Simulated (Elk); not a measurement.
# Cost against accuracy in the optics of TePb, part 2 of 2

Aim: to see which settings the spectrum of TePb depends on, and what each costs.

Elk 11.2.3 (patched build); DFT, LDA, all-electron APW+lo, Dirac cores, scalar-relativistic bands, independent-particle optical response without local fields.

So far. Step 9 (Functional TB-mBJ): ε∞ goes from 30.8 to 20.7, at 6.7 times the base run's time with the bands' step included (this step alone took 1.7 s, against 1.3 s). Step 10 (RPA with local fields, TB-mBJ): Against “functional TB-mBJ”: ε∞ goes from 20.7 to 18.9, at 7.8 times that run's time with the bands' step included (this step alone took 6.8 min, against 1.7 s).

### Step 11. Bootstrap kernel, TB-mBJ

This step: DFT, mBJ, all-electron APW+lo, Dirac cores, scalar-relativistic bands, linear-response TDDFT with the bootstrap kernel, optical limit (Elk 11.2.3 (patched build)).

The input, elk.in:

```
tasks
  320

fxctype
  210

gmaxrf
  2.0

optcomp
  1 1

xctype
  100 208 12

metagga
  .true.

nempty
  12

lorbcnd
  .true.

rgkmax
  7.0

swidth
  0.0055124

wplot
  400 100 0
  0.0 0.58799

sppath
  './'

avec
  0.000000000000 6.105705108666 6.105705108666
  6.105705108666 0.000000000000 6.105705108666
  6.105705108666 6.105705108666 0.000000000000

atoms
  2
  'Pb.in'
  1
  0.000000000000 0.000000000000 0.000000000000   0.000 0.000 0.000
  'Te.in'
  1
  0.500000000000 0.500000000000 0.500000000000   0.000 0.000 0.000

ngridk
  9 9 9
```

Launch:

```bash
OMP_NUM_THREADS=4 elk
```

Elapsed: 6.8 min, on 4 threads of Arm Neoverse V1, shared host; peak memory 0.17 GiB.

Read-outs, printed or worked out from the files:

| Quantity | Value |
| --- | --- |
| electronic dielectric constant ε∞, mean over x, y and z (by symmetry where fewer were run) | 19.72 |

TB-mBJ gaps from this build of Elk lie 0.1 to 0.25 eV off published all-electron values in test cases.

The runs together. Table of Im ε by photon energy; read off at these points:

```
photon energy (eV)  RPA with local fields, TB-mBJ  bootstrap kernel, TB-mBJ
              0.50                          0.528                     0.578
              1.00                           1.65                      1.84
              1.50                           8.54                      9.90
              2.00                           22.8                      26.3
              2.28                           46.9                      50.8
              2.32                           47.0                      49.5
              2.50                           40.4                      39.7
              3.00                           23.0                      21.3
              3.50                           9.80                      9.37
              4.00                           6.88                      6.59
              4.50                           4.05                      3.93
              5.00                           2.31                      2.26
              5.50                           2.27                      2.25
              6.00                           2.62                      2.61
              6.50                           3.22                      3.22
              7.00                           3.30                      3.31
              7.50                           3.62                      3.61
              8.00                           2.14                      2.12
              8.50                           1.75                      1.74
              9.00                           1.79                      1.78
              9.50                           1.34                      1.34
             10.00                           1.49                      1.50
             10.50                           1.24                      1.24
             11.00                           1.29                      1.29
             11.50                          0.814                     0.813
             12.00                          0.779                     0.780
             12.50                          0.740                     0.738
             13.00                          0.581                     0.580
             13.50                          0.626                     0.625
             14.00                          0.416                     0.414
             14.50                          0.433                     0.434
             15.00                          0.340                     0.340
             15.50                          0.308                      0.31
```

Against “RPA with local fields, TB-mBJ”: ε∞ goes from 18.9 to 19.7, at about the same cost with the bands' step included (this step alone took 6.8 min, against 6.8 min).

### Step 12. Ground state with TB-mBJ and spin-orbit coupling

This step: DFT, mBJ, all-electron APW+lo, Dirac cores, scalar-relativistic bands with second-variational spin-orbit coupling, ground state (Elk 11.2.3 (patched build)).

elk.in: that of step 11 with these lines changed.

```diff
@@ -1,12 +1,4 @@
 tasks
-  320
-
-fxctype
-  210
-
-gmaxrf
-  2.0
-
-optcomp
-  1 1
+  1
+  120
 
@@ -27,8 +19,16 @@
 
+spinorb
+  .true.
+
+cmagz
+  .true.
+
 swidth
-  0.0055124
+  0.0018375
 
-wplot
-  400 100 0
-  0.0 0.58799
+maxscl
+  100
+
+epsengy
+  1e-05
```

Launch:

```bash
OMP_NUM_THREADS=4 elk
```

Elapsed: 5.7 min, on 4 threads; peak memory 0.64 GiB.

Read-outs, printed or worked out from the files:

| Quantity | Value |
| --- | --- |
| Fermi energy | 5.375 eV |
| DOS at the Fermi level | 0.003536 states/eV/cell |
| gap on the k-mesh | 0.5543 eV |
| direct gap on the mesh | 0.5543 eV |
| total moment | -5.98e-23 μB |

With TB-mBJ and spin-orbit coupling the gap on the mesh is 0.55 eV, against 0.84 eV in the first ground state.

### Step 13. Spin-orbit coupling, TB-mBJ

Spin-orbit coupling splits p, d and f bands, most on heavy atoms, and doubles the states to solve for.

This step: DFT, mBJ, all-electron APW+lo, Dirac cores, scalar-relativistic bands with second-variational spin-orbit coupling, independent-particle optical response without local fields (Elk 11.2.3 (patched build)).

elk.in: that of step 12 with these lines changed.

```diff
@@ -1,4 +1,6 @@
 tasks
-  1
-  120
+  121
+
+optcomp
+  1 1
 
@@ -26,9 +28,7 @@
 swidth
-  0.0018375
+  0.0055124
 
-maxscl
-  100
-
-epsengy
-  1e-05
+wplot
+  400 100 0
+  0.0 0.58799
```

Launch:

```bash
OMP_NUM_THREADS=4 elk
```

The job ended after 4.6 s (4 threads; peak memory 0.07 GiB).

This step gave:

```
electronic dielectric constant ε∞, mean over x, y and z (by symmetry where fewer were run) : 35.47
```

TB-mBJ gaps from this build of Elk lie 0.1 to 0.25 eV off published all-electron values in test cases.

The Im ε has structure finer than the step of the table below, so its rows give means over 0.5 eV, whole bins alone (the curve runs from 0 to 16.0 eV). Peaks (eV: height): functional TB-mBJ 2.28: 53.8; spin-orbit coupling, TB-mBJ 0.56: 21.1, 1.52: 26.3, 2.12: 51.2.

The runs together. Table of Im ε by photon energy; means over each step:

```
photon energy (eV)  functional TB-mBJ  spin-orbit coupling, TB-mBJ
               0.5              0.611                         13.1
               1.0               2.04                         13.2
               1.5               10.2                         23.9
               2.0               30.3                         36.0
               2.5               44.5                         32.2
               3.0               22.4                         14.5
               3.5               9.83                         10.2
               4.0               6.56                         6.92
               4.5               4.20                         4.50
               5.0               2.66                         2.91
               5.5               2.60                         2.87
               6.0               3.44                         3.90
               6.5               4.20                         3.59
               7.0               4.62                         5.05
               7.5               4.42                         4.19
               8.0               2.53                         2.73
               8.5               2.13                         2.32
               9.0               2.12                         1.96
               9.5               1.78                         1.92
              10.0               1.88                         1.67
              10.5               1.32                         1.40
              11.0               1.22                         1.16
              11.5              0.822                        0.892
              12.0              0.836                        0.829
              12.5              0.720                        0.755
              13.0              0.586                        0.599
              13.5              0.567                        0.586
              14.0              0.405                        0.430
              14.5              0.404                        0.382
              15.0              0.348                        0.386
              15.5              0.349                        0.319
```

Against “functional TB-mBJ”: ε∞ goes from 20.7 to 35.5, at 5.9 times that run's time with the bands' step included (this step alone took 4.6 s, against 1.7 s).

### Step 14. Runs side by side

Times include the step that made the bands; memory is that of the last step alone.

Times are for 4 threads of Arm Neoverse V1, shared host. Results by setting:

```
no.                            run  electronic dielectric constant ε∞, mean over x, y and z (by symmetry where fewer were run)     time  memory (GiB)
  1          independent particles                                                                                       30.82    8.9 s          0.04
  2          RPA with local fields                                                                                       28.51  4.1 min          0.16
  3               bootstrap kernel                                                                                       29.34    4 min          0.16
  4                 functional PBE                                                                                       28.69     11 s          0.04
  5              functional TB-mBJ                                                                                       20.72     59 s          0.07
  6  RPA with local fields, TB-mBJ                                                                                       18.92  7.8 min          0.17
  7       bootstrap kernel, TB-mBJ                                                                                       19.72  7.8 min          0.17
  8    spin-orbit coupling, TB-mBJ                                                                                       35.47  5.8 min          0.07
```

### Step 15. Results

```yaml
electronic_dielectric_constant_eps_infinity_mean_over_x_y_and_z_by_symmetry_where_fewer_were_run_independent_particles: 30.8
```

In words: ε∞ moves most in “spin-orbit coupling, TB-mBJ, against functional TB-mBJ” (+71 %), “RPA with local fields, TB-mBJ” (-39 %) and “bootstrap kernel, TB-mBJ, local fields included” (-36 %). On the mesh the gap is 0.84 eV and the least direct gap 0.84 eV. With PBE the gap on the mesh is 0.90 eV, against 0.84 eV in the first ground state. With TB-mBJ the gap on the mesh is 1.27 eV, against 0.84 eV in the first ground state. With TB-mBJ and spin-orbit coupling the gap on the mesh is 0.55 eV, against 0.84 eV in the first ground state. Across the runs of step 14 the electronic dielectric constant ε∞, mean over x, y and z (by symmetry where fewer were run) runs from 18.9 (RPA with local fields, TB-mBJ) to 35.5 (spin-orbit coupling, TB-mBJ), while the wall time spans a factor of 52. In the base spectrum excitons and phonon-assisted transitions are missing, and so are local fields; LDA gaps are as a rule too small, which pulls the onset down and ε∞ up, while the missing spin-orbit coupling works the other way with such heavy atoms. Long-range and bootstrap kernels model the attraction of electron and hole only roughly. Spin-orbit coupling is left out of the base run although heavy atoms are present. In the base run the sum runs over mesh points 0.19 Å⁻¹ apart with no interpolation, so peaks are partly noise of the mesh; over so small a direct gap single mesh points weigh heavily, so ε∞, n and their changes from run to run can be far off.

[Machine, clock and banner lines and Python warnings are left out of the logs.]

[Logs are printed without paths, hosts, clocks, repeated set-up lines and the standing remarks that a program may print on its own settings, such as how far it seeks lower states.]

[Hosts, paths, dates, database ids (printed as entryN), source tags and the programs' standing remarks are cut or masked in the printed files.]
